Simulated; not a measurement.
**Angle-resolved view of monolayer GeSe, strain +2 %**

How far below the vacuum do the levels of monolayer GeSe, strain +2 % lie, and where along the normal do they sit?

Main program and level: unnamed code; DFT, PBEsol, plane-wave PAW, scalar-relativistic; PAW set soft_1.

## (1) Set-up

The cell holds 4 atoms: 2 Ge and 2 Se. Its edges and angles: a = 3.896 Å, b = 4.468 Å, c = 17.784 Å, α = 90.0°, β = 90.0°, γ = 90.0°. It derives from GeSe. How the cell was made: sheets cut from a layered crystal; 1 sheet; biaxial strain (%): 2. Regions: L1, 2 atoms (1 Se and 1 Ge); L2, 2 atoms (1 Ge and 1 Se). Vacuum lies along c.

## (2) Relaxation

Levels and vacuum steps follow bond lengths, so the atoms are relaxed first. A dispersion term is on.

The input, input.yaml:

```yaml
crystal:
  lattice:
    - [3.8964, 0.0, 0.0]
    - [0.0, 4.4676, 0.0]
    - [0.0, 0.0, 17.78382]
  atoms:
    - { symbol: Ge, position: [0.25, 0.394, 0.578268336] }
    - { symbol: Se, position: [0.75, 0.003, 0.561886591] }
    - { symbol: Se, position: [0.25, 0.503, 0.438113409] }
    - { symbol: Ge, position: [0.75, 0.894, 0.421731664] }
kpoints:
  mp_grid: { grid: [6, 6, 1] }
scf:
  occupations: { method: fermi_dirac, width: 0.02 }
  n_extra_bands: 8
hamiltonian:
  xc: pbesol
  pseudopotentials: { kind: paw, paw: { folder: soft_1 }, xc_functional: pbe }
  dispersion: d3bj
output:
  forces: true
  write_potential: true
  volumetric_format: []
relax:
  f_tol: 0.03
  max_steps: 45
```

The run is started by

```console
> dft run input.yaml --threads 4 --pin off --max-ram 11264MiB --backend cpu --events-out ev --progress --plain --runs-dir out
```

Numbers of over 12 decimals in the logs are rounded to 6 here.

What it wrote:

```text
scf.n_extra_bands = 8 over 30 filled bands (N_el = 60.0): the run solves 38 bands
Engine: dft, aarch64-unknown-linux-gnu
Pseudopotentials: kind: paw
Pseudopotential: Ge, paw, valence charge 14, recommended cutoff 420 eV (normal), soft_1/Ge.paw
Pseudopotential: Se, paw, valence charge 16, recommended cutoff 420 eV (normal), soft_1/Se.paw
Functional definition: PBEsol
  exchange = pbesol_x
  correlation = pbesol_c
Crystal: 4 atoms, lattice volume = 309.573 Å³
Basis set: ecut = 420 eV, 6097 PW (Γ), exchange–correlation on 54×60×240 points (8 copies of the dense FFT grid, shifted against one another)
Bands: 38, of which v1, the nominal top of the filled ones, is band 30 counted from 1 (29 counted from 0)
Symmetry: 4 space group operations
Space group: Pmn21 (ITA 31), of the structure as read, at distance tolerance 6.8e-5 Å
k-points: 16 of 36 (time reversal used)
Non-local potential: Ge, projectors of the file, l = 0: 2, l = 1: 2, l = 2: 3, l = 3: 1
Non-local potential: Se, projectors of the file, l = 0: 2, l = 1: 2, l = 2: 3, l = 3: 1
PAW form: soft (Blöchl's): semilocal exchange-correlation on the pseudo side does not see the compensation charge
PAW frozen core: Ge, regenerated for the run's functional, and the local potential with it (the file was generated under x = pbe(κ = 0.804, μ = 0.219515), c = pbe(β = 0.066725))
PAW frozen core: Se, regenerated for the run's functional, and the local potential with it (the file was generated under x = pbe(κ = 0.804, μ = 0.219515), c = pbe(β = 0.066725))
PAW one-centre angular grid: Ge, 590 points (default); XC on 64 Gauss nodes
PAW one-centre angular grid: Se, 590 points (default); XC on 64 Gauss nodes
Initial density: superposition of atomic densities (neutral atoms: chi_scale 0, normalization atom)
Initial wavefunctions: pseudopotential atomic-orbital guess
Functional: x = pbesol(κ = 0.804, μ = 0.123457), c = pbesol(β = 0.046)
iter 1 solved again at ethr=1.82e-3 eV; its pass at ethr=3.10e-3 eV (dr2=1.09e0 eV) is discarded
SCF iter   1: F=—  HF=-19356.947399 eV  |F-HF|=—  |Δ(HF+E_count)|=         —  Δρ=1.49e-2  dr2=1.10e0  ethr=1.82e-3  ⟨swp⟩=1.4  Hψ=3401  notcnv=0
preconditioner: auto → Resta (q_TF=auto, 2.075 Å⁻¹)  ε∞=1.9  [insulator: Δε(μ)=1.629 eV  Ē_g=9.721 eV  σ=0.020 eV  W_gap=1.00  n_scr=42 (ndim 8)  ℏωp=9.4 eV  f_vac=0.636  D(μ)=0.00/eV (n_scr^D=0)  ε∞_Penn≈1.9  vacuum switching on, ρ_ref=6.9e-3 e/Å³]
SCF iter   2: F=—  HF=-19356.683140 eV  |F-HF|=—  |Δ(HF+E_count)|=   2.64e-1  Δρ=7.15e-3  dr2=1.22e-1  ethr=1.82e-3  ⟨swp⟩=3.1  Hψ=951  notcnv=0
SCF iter   3: F=—  HF=-19356.666003 eV  |F-HF|=—  |Δ(HF+E_count)|=   1.71e-2  Δρ=3.34e-3  dr2=3.03e-2  ethr=2.03e-4  ⟨swp⟩=3.0  Hψ=1299  notcnv=0  defer=45
SCF iter   4: F=—  HF=-19356.665285 eV  |F-HF|=—  |Δ(HF+E_count)|=   7.18e-4  Δρ=4.80e-4  dr2=6.64e-4  ethr=5.06e-5  ⟨swp⟩=2.2  Hψ=729  notcnv=0  defer=45
SCF iter   5: F=—  HF=-19356.665776 eV  |F-HF|=—  |Δ(HF+E_count)|=   4.91e-4  Δρ=1.41e-4  dr2=5.64e-5  ethr=1.11e-6  ⟨swp⟩=2.1  Hψ=1060  notcnv=0  defer=45
SCF iter   6: F=-19356.665853 eV  HF=-19356.665858 eV  |F-HF|=5.26e-6  |Δ(HF+E_count)|=   8.19e-5  Δρ=3.72e-5  dr2=4.95e-6  ethr=3.75e-8  ⟨swp⟩=11.0  Hψ=4920  notcnv=0
SCF 1 converged in 6 iterations: F = -19356.665853 eV  dr2 = 4.95e-6
  greatest PAW one-centre occupation: 1.000 electrons in one spin orbital (limit 2), on the Se atom at site 2 (counted from 0), in its partial waves of l = 2
relax step   1: F+E_penalty+E_count = -19356.66585298 eV  Δ(F+E_penalty+E_count) = +0.000e0 eV  max|allowed force component| = 4.062e-1 eV/Å  Δτ_max = 0.0000 Å  (6 SCF iters, dr2 threshold 2.25e-5 eV, accepted)
Initial density: handed on by an earlier stage of this run
Initial wavefunctions: those handed on with the density
iter 1 solved again at ethr=9.38e-5 eV; its pass at ethr=3.10e-3 eV (dr2=5.63e-2 eV) is discarded
SCF iter   1: F=—  HF=-19356.742185 eV  |F-HF|=—  |Δ(HF+E_count)|=         —  Δρ=5.36e-3  dr2=5.46e-2  ethr=9.38e-5  ⟨swp⟩=1.8  Hψ=2391  notcnv=0  defer=47
preconditioner: auto → Resta (q_TF=auto, 2.075 Å⁻¹)  ε∞=2.0  [insulator: Δε(μ)=1.506 eV  Ē_g=9.558 eV  σ=0.020 eV  W_gap=1.00  n_scr=42 (ndim 8)  ℏωp=9.4 eV  f_vac=0.657  D(μ)=0.00/eV (n_scr^D=0)  ε∞_Penn≈2.0  vacuum switching on, ρ_ref=6.6e-3 e/Å³]
SCF iter   2: F=—  HF=-19356.732802 eV  |F-HF|=—  |Δ(HF+E_count)|=   9.38e-3  Δρ=2.76e-3  dr2=1.02e-2  ethr=9.10e-5  ⟨swp⟩=2.4  Hψ=762  notcnv=0  defer=47
SCF iter   3: F=—  HF=-19356.732301 eV  |F-HF|=—  |Δ(HF+E_count)|=   5.01e-4  Δρ=6.16e-4  dr2=1.09e-3  ethr=1.71e-5  ⟨swp⟩=2.6  Hψ=831  notcnv=0  defer=47
SCF iter   4: F=—  HF=-19356.732115 eV  |F-HF|=—  |Δ(HF+E_count)|=   1.86e-4  Δρ=1.35e-4  dr2=4.55e-5  ethr=1.82e-6  ⟨swp⟩=2.2  Hψ=1085  notcnv=0  defer=47
SCF iter   5: F=-19356.732117 eV  HF=-19356.732118 eV  |F-HF|=1.88e-7  |Δ(HF+E_count)|=   2.99e-6  Δρ=4.35e-5  dr2=4.91e-6  ethr=1.72e-8  ⟨swp⟩=11.0  Hψ=5015  notcnv=0
SCF 2 converged in 5 iterations: F = -19356.732117 eV  dr2 = 4.91e-6
relax step   2: F+E_penalty+E_count = -19356.73211733 eV  Δ(F+E_penalty+E_count) = -6.626e-2 eV  max|allowed force component| = 1.057e-1 eV/Å  Δτ_max = 0.1552 Å  (5 SCF iters, dr2 threshold 1.03e-5 eV, accepted)
SCF iter   1: F=—  HF=-19356.737571 eV  |F-HF|=—  |Δ(HF+E_count)|=         —  Δρ=8.36e-4  dr2=1.63e-3  ethr=2.88e-5  ⟨swp⟩=4.4  Hψ=1293  notcnv=0  defer=48
preconditioner: auto → Resta (q_TF=auto, 2.075 Å⁻¹)  ε∞=2.0  [insulator: Δε(μ)=1.462 eV  Ē_g=9.529 eV  σ=0.020 eV  W_gap=1.00  n_scr=42 (ndim 8)  ℏωp=9.4 eV  f_vac=0.655  D(μ)=0.00/eV (n_scr^D=0)  ε∞_Penn≈2.0  vacuum switching on, ρ_ref=6.6e-3 e/Å³]
SCF iter   2: F=—  HF=-19356.737306 eV  |F-HF|=—  |Δ(HF+E_count)|=   2.66e-4  Δρ=4.06e-4  dr2=3.18e-4  ethr=2.72e-6  ⟨swp⟩=2.0  Hψ=789  notcnv=0  defer=48
SCF iter   3: F=—  HF=-19356.737280 eV  |F-HF|=—  |Δ(HF+E_count)|=   2.58e-5  Δρ=9.67e-5  dr2=3.76e-5  ethr=5.31e-7  ⟨swp⟩=2.8  Hψ=960  notcnv=0  defer=48
SCF iter   4: F=—  HF=-19356.737287 eV  |F-HF|=—  |Δ(HF+E_count)|=   6.50e-6  Δρ=2.86e-5  dr2=1.40e-6  ethr=6.27e-8  ⟨swp⟩=2.8  Hψ=1074  notcnv=0  defer=48
SCF iter   5: F=-19356.737287 eV  HF=-19356.737287 eV  |F-HF|=4.56e-8  |Δ(HF+E_count)|=   4.87e-7  Δρ=6.99e-6  dr2=7.51e-8  ethr=1.67e-10  ⟨swp⟩=7.5  Hψ=3913  notcnv=0
SCF 3 converged in 5 iterations: F = -19356.737287 eV  dr2 = 7.51e-8
relax step   3: F+E_penalty+E_count = -19356.73728705 eV  Δ(F+E_penalty+E_count) = -5.170e-3 eV  max|allowed force component| = 4.262e-2 eV/Å  Δτ_max = 0.0285 Å  (5 SCF iters, accepted)
SCF iter   1: F=—  HF=-19356.737903 eV  |F-HF|=—  |Δ(HF+E_count)|=         —  Δρ=2.70e-4  dr2=2.61e-4  ethr=2.80e-6  ⟨swp⟩=3.2  Hψ=1233  notcnv=0  defer=48
preconditioner: auto → Resta (q_TF=auto, 2.075 Å⁻¹)  ε∞=2.0  [insulator: Δε(μ)=1.433 eV  Ē_g=9.511 eV  σ=0.020 eV  W_gap=1.00  n_scr=42 (ndim 8)  ℏωp=9.4 eV  f_vac=0.655  D(μ)=0.00/eV (n_scr^D=0)  ε∞_Penn≈2.0  vacuum switching on, ρ_ref=6.6e-3 e/Å³]
SCF iter   2: F=—  HF=-19356.737843 eV  |F-HF|=—  |Δ(HF+E_count)|=   6.03e-5  Δρ=1.22e-4  dr2=3.36e-5  ethr=4.35e-7  ⟨swp⟩=2.0  Hψ=826  notcnv=0  defer=48
SCF iter   3: F=—  HF=-19356.737860 eV  |F-HF|=—  |Δ(HF+E_count)|=   1.68e-5  Δρ=4.13e-5  dr2=5.26e-6  ethr=5.59e-8  ⟨swp⟩=3.0  Hψ=1040  notcnv=0  defer=48
SCF iter   4: F=—  HF=-19356.737859 eV  |F-HF|=—  |Δ(HF+E_count)|=   4.89e-7  Δρ=1.08e-5  dr2=2.72e-7  ethr=8.76e-9  ⟨swp⟩=3.0  Hψ=1040  notcnv=0  defer=48
SCF iter   5: F=-19356.737859 eV  HF=-19356.737859 eV  |F-HF|=1.86e-8  |Δ(HF+E_count)|=   1.11e-7  Δρ=2.82e-6  dr2=1.53e-8  ethr=1.67e-10  ⟨swp⟩=9.0  Hψ=3632  notcnv=0
SCF 4 converged in 5 iterations: F = -19356.737859 eV  dr2 = 1.53e-8
  greatest PAW one-centre occupation: 1.000 electrons in one spin orbital (limit 2), on the Se atom at site 1 (counted from 0), in its partial waves of l = 2
relax step   4: F+E_penalty+E_count = -19356.73785929 eV  Δ(F+E_penalty+E_count) = -5.722e-4 eV  max|allowed force component| = 6.279e-3 eV/Å  Δτ_max = 0.0088 Å  (5 SCF iters, accepted)
NSCF: frozen V_eff on 16 k-points
the band table was solved once a step of the walk had ended and its energy, with any forces and stress, was formed, with the checks that follow a solve (3289 applications of the Hamiltonian). They found nothing against the state; the energy, forces and stress were not computed again (output.eigenvalues in the input reference)
SCF converged after 5 iterations
Free energy (F): -19356.737859 eV
Harris-Foulkes:  -19356.737859 eV  (|F-HF|=1.86e-8)
Internal energy: -19356.737859 eV  (E = F + TS)
E sigma→0 (E₀):  -19356.737859 eV
Fermi energy:    -0.308001 eV
--- Per-component energies (eV) ---
  E_band       = -1603.919125
  E_kinetic    = 401.973696
  E_local      = -40331.366062  (includes V_loc(G=0)·N_el)
  E_nonlocal   = -276.788686
  E_hartree    = 19925.325792
  E_xc         = -310.496069
  E_vxc        = -309.128392  (∫ρ·V_xc dr)
  E_paw        = -8104.724611  (= ΣΔE_a)
  E_vpaw       = -939.253321  (= ΣTr[D̂ρ^β])
  E_aug_tail   = -0.000738  (compensation charges beyond the density's cutoff)
  E_ewald      = 9336.212780
  E_disp       = -0.726740  (pairwise vdW)
  E_core_change = 3.852779  (= ΣΔE_core)
  E_smearing   = -0.000000  (= −TS)
  E_closure    = 0.000000  (closes the sum)
  Σ components = -19356.737859   (vs F -19356.737859, Δ=0.00e0)
--- Forces (eV/Å), atoms counted from 1 ---
  atom   1  Ge     0.00000000     0.00247282    -0.00627925
  atom   2  Se     0.00000000    -0.00247246    -0.00595503
  atom   3  Se     0.00000000    -0.00247246     0.00595503
  atom   4  Ge     0.00000000     0.00247282     0.00627925
  max |Σ_I F_I| component: 7.25e-7 eV/Å
--- Band table (eV; the first three rows and the last of 16) ---
  k-point 0: bands = [... 26 lower, -3.8993, -2.6043, -2.4878, -1.4164, 0.7738, 1.6571, 2.2851, 2.9935, ... 4 higher]
  k-point 1: bands = [... 26 lower, -3.7514, -2.4610, -2.0375, -1.6840, 0.9257, 1.6728, 1.8368, 2.4753, ... 4 higher]
  k-point 2: bands = [... 26 lower, -3.1878, -2.5064, -2.0956, -1.0238, 0.5318, 1.4008, 1.7243, 1.8114, ... 4 higher]
  k-point 15: bands = [... 26 lower, -4.5045, -4.5045, -2.4491, -2.4491, 2.3263, 2.3263, 3.9700, 3.9700, ... 4 higher]
--- Relaxed structure (4 steps of the walk, 4 accepted, 0 SCFs on fresh bases) ---
  F+E_penalty+E_count = -19356.73785929 eV   max|allowed force component| = 6.279e-3 eV/Å
  atoms:
    - { symbol: Ge, position: [0.25, 0.394883, 0.568590] }
    - { symbol: Se, position: [0.75, 0.00211712, 0.569813] }
    - { symbol: Se, position: [0.25, 0.502117, 0.430187] }
    - { symbol: Ge, position: [0.75, 0.894883, 0.431410] }
```

The job ended after 22 s (4 threads of Arm Neoverse V1, shared host; peak memory 0.62 GiB).

Step by step:

```csv
step,energy less that of the first step (eV),largest force component (eV/Å)
1,0.0000,0.4062
2,-0.0663,0.1057
3,-0.0714,0.0426
4,-0.0720,0.0063
```

Forces are held to the 4 operations that the run works with; a distortion that breaks them can't arise in this run.

The atoms that moved most (Å):

```csv
atom,dx,dy,dz,length
Ge4,0.000,0.004,0.172,0.172
Ge1,0.000,0.004,-0.172,0.172
Se3,0.000,-0.004,-0.141,0.141
Se2,0.000,-0.004,0.141,0.141
```

The relaxed structure:

```xyz
4
Lattice="3.8964 0.0000 0.0000 0.0000 4.4676 0.0000 0.0000 0.0000 17.7838" Properties=species:S:1:pos:R:3
Ge    0.9741    1.7642   10.1117
Se    2.9223    0.0095   10.1335
Se    0.9741    2.2433    7.6504
Ge    2.9223    3.9980    7.6721
```

This step gave:

- free energy: -19356.7379 eV
- Fermi energy: -0.3080 eV
- symmetry operations: 4
- gap on the k-mesh: 1.432 eV
- ionisation potential, upper face: 4.867 eV
- upper vacuum level less the lowest empty level (Kohn–Sham affinity): 3.436 eV
- ionisation potential, lower face: 4.867 eV

The relaxation ends 18 meV an atom lower, with a largest force component of 0.0063 eV/Å.

## (3) Bands by layer

The main run: bands along the zone's path, the projected DOS and the planar potential.

The input, input.yaml:

```yaml
crystal:
  lattice:
    - [3.8964, 0.0, 0.0]
    - [0.0, 4.4676, 0.0]
    - [0.0, 0.0, 17.78382]
  atoms:
    - { symbol: Ge, position: [0.25, 0.3948828767, 0.568590323] }
    - { symbol: Se, position: [0.75, 0.0021171233, 0.5698129677] }
    - { symbol: Se, position: [0.25, 0.5021171233, 0.4301870323] }
    - { symbol: Ge, position: [0.75, 0.8948828767, 0.431409677] }
kpoints:
  mp_grid: { grid: [8, 6, 1] }
scf:
  occupations: { method: fermi_dirac, width: 0.02 }
  n_extra_bands: 8
hamiltonian:
  xc: pbesol
  pseudopotentials: { kind: paw, paw: { folder: soft_1 }, xc_functional: pbe }
output:
  forces: true
  write_potential: true
  volumetric_format: []
  dos:
    projected: true
    de: 0.05
    e_range: [-30, 12]
    method: { smearing: { sigma: 0.12, scheme: gaussian } }
  eigenstates:
    kpoints:
      - [0.5, 0.0, 0.0]
      - [0.45833333, 0.0, 0.0]
      - [0.41666667, 0.0, 0.0]
      - [0.375, 0.0, 0.0]
      - [0.33333333, 0.0, 0.0]
      - [0.29166667, 0.0, 0.0]
      # [... 40 more points ...]
      - [0.5, 0.08333333, 0.0]
      - [0.5, 0.04166667, 0.0]
    e_range: [-8.0, 6.0]
    unfold:
      supercell_matrix: [[1, 0, 0], [0, 1, 0], [0, 0, 1]]
      layers:
        axis: 3
        edges: [0.206211, 0.43141, 0.466261, 0.533739, 0.569813, 0.794736]
```

What it wrote:

```text
[...]
Crystal: 4 atoms, lattice volume = 309.573 Å³
Basis set: ecut = 420 eV, 6097 PW (Γ), exchange–correlation on 54×60×240 points (8 copies of the dense FFT grid, shifted against one another)
Bands: 38, of which v1, the nominal top of the filled ones, is band 30 counted from 1 (29 counted from 0)
Symmetry: 4 space group operations
[...]
k-points: 20 of 48 (time reversal used)
[...]
SCF iter   8: F=-19356.006417 eV  HF=-19356.006417 eV  |F-HF|=3.39e-8  |Δ(HF+E_count)|=   5.71e-7  Δρ=3.03e-6  dr2=2.49e-8  ethr=1.67e-10  ⟨swp⟩=15.9  Hψ=5635  notcnv=0
SCF 1 converged in 8 iterations: F = -19356.006417 eV  dr2 = 2.49e-8
  Residual-converged pass: ⟨swp⟩=1.0  Hψ=840  notcnv=0  max |occ|·‖R‖ = 7.0e-9 eV (tolerance 1.0e-8 eV)  dr2=2.49e-8  dr2_onsite=1.42e-8  max |Δocc| = 1.2e-24
[...]
NSCF: frozen V_eff on 48 k-points
WARN: The input density's exchange-correlation potential varies sharply where the density is thin. Do not read a vacuum level from v_tot or v_xc, or from such a field of the output density. On a cell that repeats whose density bears no net charge and no dipole along the vacuum's axis use v_es (v_loc + v_h of the components); under efield.dipole_correction with no amplitude use v_es + v_field, which holds any external [...]
SCF converged after 8 iterations
Free energy (F): -19356.006417 eV
[...]
Internal energy: -19356.006417 eV  (E = F + TS)
E sigma→0 (E₀):  -19356.006417 eV
Fermi energy:    -0.361390 eV
[...]
--- Forces (eV/Å), atoms counted from 1 ---
  atom   1  Ge     0.00000000     0.00552174     0.00969592
  atom   2  Se     0.00000000    -0.00552002     0.01123679
  atom   3  Se     0.00000000    -0.00552002    -0.01123679
  atom   4  Ge     0.00000000     0.00552174    -0.00969592
  max |Σ_I F_I| component: 3.43e-6 eV/Å
--- Band table (eV; the first three rows and the last of 20) ---
  k-point 0: bands = [... 26 lower, -3.8994, -2.6035, -2.4879, -1.4159, 0.7738, 1.6560, 2.2840, 2.9934, ... 4 higher]
  k-point 1: bands = [... 26 lower, -3.7516, -2.4612, -2.0369, -1.6836, 0.9257, 1.6720, 1.8358, 2.4753, ... 4 higher]
  k-point 2: bands = [... 26 lower, -3.1873, -2.5066, -2.0955, -1.0234, 0.5314, 1.4007, 1.7240, 1.8115, ... 4 higher]
  k-point 19: bands = [... 26 lower, -4.5046, -4.5046, -2.4484, -2.4484, 2.3259, 2.3259, 3.9703, 3.9703, ... 4 higher]
```

Wall time 23 s (4 threads); peak memory 0.81 GiB.

Reading the cycles: dr2 is the Hartree energy of the density residual (eV), the measure of convergence; HF is the Harris–Foulkes estimate of the energy, which meets the free energy F at convergence.

Numbers from this step:

* free energy: -19356.0064 eV
* Fermi energy: -0.3614 eV
* gap on the k-mesh: 1.324 eV
* zero of energy: valence-band maximum
* share of occupied states in no projected shell: 0.0038 of the occupied states in the window
* ionisation potential, upper face: 4.741 eV
* upper vacuum level less the lowest empty level (Kohn–Sham affinity): 3.544 eV
* ionisation potential, lower face: 4.741 eV
* gap on the path: 1.197 eV

A(k,E), total over k along the path and E. Zero: valence-band maximum.

Values in eV⁻¹, 12 rows by 16 columns, each cell a mean:
```
0.19 1.00 1.91 1.89 1.85 2.27 1.42 0.23 0.18 1.24 1.59 1.72 1.71 1.31 0.51 0.14
1.33 1.08 1.62 1.75 1.53 1.11 1.24 1.58 2.27 2.43 2.09 1.56 1.62 2.16 2.66 1.66
1.67 2.22 1.38 1.17 1.34 1.95 2.40 2.54 1.59 1.58 0.56 0.36 0.41 1.27 1.25 1.69
2.32 1.38 1.01 0.88 0.89 0.86 1.04 1.32 1.63 0.37 0.08 0.07 0.07 0.12 1.20 2.03
0.28 0.23 0.16 0.17 0.16 0.15 0.38 0.54 0.35 0.16 0.07 0.06 0.06 0.08 0.15 0.27
1.12 1.39 1.23 0.97 0.96 1.30 1.10 1.33 1.63 1.37 0.25 0.16 0.16 0.21 0.61 1.15
1.25 1.14 1.31 1.65 1.72 1.48 1.65 1.57 0.80 0.59 1.62 1.64 1.64 1.65 1.37 1.08
2.56 1.52 1.11 0.92 0.97 1.52 1.79 2.06 2.73 1.97 1.42 0.37 0.32 1.05 1.84 2.69
0.69 1.51 1.82 1.85 1.75 1.22 0.84 0.32 0.26 1.44 0.85 1.66 1.75 1.67 1.69 0.71
0.07 0.11 0.19 0.27 0.26 0.15 0.08 0.05 0.06 0.22 1.44 1.69 1.69 1.05 0.15 0.07
0.03 0.06 0.28 0.80 0.79 0.28 0.06 0.03 0.03 0.04 0.10 0.14 0.13 0.07 0.04 0.03
0.02 0.45 0.66 0.15 0.15 0.65 0.57 0.04 0.02 0.02 0.03 0.04 0.04 0.03 0.02 0.02
```
Columns: k along the path (Å⁻¹) from 0 to 3.02 (not evenly spaced); rows upwards: E (eV) from -7.04 to 5.13.

A(k,E), top over k along the path and E. Zero: valence-band maximum.

Values in eV⁻¹, 12 rows by 16 columns, each cell a mean:
```
0.06 0.29 0.52 0.49 0.47 0.61 0.40 0.07 0.05 0.33 0.38 0.39 0.39 0.35 0.15 0.04
0.41 0.30 0.39 0.39 0.34 0.25 0.33 0.46 0.66 0.68 0.56 0.45 0.46 0.56 0.77 0.51
0.46 0.60 0.32 0.26 0.30 0.46 0.64 0.70 0.44 0.39 0.15 0.11 0.12 0.32 0.31 0.46
0.61 0.34 0.29 0.28 0.28 0.26 0.26 0.36 0.43 0.09 0.02 0.02 0.02 0.03 0.28 0.53
0.08 0.06 0.04 0.05 0.05 0.04 0.10 0.13 0.09 0.04 0.02 0.02 0.02 0.02 0.04 0.07
0.30 0.41 0.39 0.31 0.31 0.40 0.32 0.31 0.39 0.39 0.08 0.05 0.05 0.07 0.18 0.32
0.33 0.32 0.37 0.47 0.49 0.41 0.44 0.38 0.19 0.17 0.52 0.55 0.55 0.54 0.42 0.29
0.62 0.35 0.25 0.21 0.22 0.33 0.41 0.56 0.74 0.56 0.39 0.11 0.09 0.29 0.49 0.66
0.17 0.38 0.45 0.46 0.45 0.34 0.25 0.09 0.07 0.32 0.21 0.45 0.47 0.41 0.37 0.17
0.02 0.03 0.05 0.08 0.07 0.04 0.02 0.01 0.02 0.05 0.32 0.37 0.37 0.22 0.03 0.02
0.01 0.02 0.08 0.22 0.22 0.08 0.02 0.01 0.01 0.01 0.02 0.03 0.03 0.02 0.01 0.01
0.00 0.12 0.18 0.04 0.04 0.18 0.15 0.01 0.00 0.01 0.01 0.01 0.01 0.01 0.01 0.00
```
Columns: k along the path (Å⁻¹) from 0 to 3.02 (not evenly spaced); rows upwards: E (eV) from -7.04 to 5.13.

A(k,E), middle over k along the path and E. Zero: valence-band maximum.

Ten even steps from '0' (0.00 eV⁻¹) to '9' (0.80 eV⁻¹), each cell a mean:
```
000212111232000000324665120000
002111111012200002244113412000
110123333311221133432211454311
322246533343235654565666653543
133323344553554214300000143131
445452112235212133000000004314
433311121101322220000000000454
011000000000010000000000000010
000000000000010000000000000000
000001111101124541000000000000
434432222342123212200000000134
332111111223431000244444444323
222111111111345410011222110112
654210000126667897620000013676
875454444552343354254101255588
124665554444200004302444325621
000112332210000000441122463000
000000000000000000035666310000
000000000000000000000000000000
000001222100000000000000000000
000021000120000000000000000000
000100000002100000000000000000
```
Columns: k along the path (Å⁻¹) from 0 to 3.02 (not evenly spaced); rows upwards: E (eV) from -7.04 to 5.13.

(Part 1 of 2 ends here.)

[Logs are printed without paths, hosts, clocks, repeated set-up lines and the standing remarks that a program may print on its own settings, such as how far it seeks lower states.]

[Hosts, paths, dates, database ids (printed as entryN), source tags and the programs' standing remarks are cut or masked in the printed files.]

[Maps of the electrostatic potential energy from the program leave out the sawtooth potential of an applied field or a dipole correction, so their vacuum need not be flat; work functions include it.]
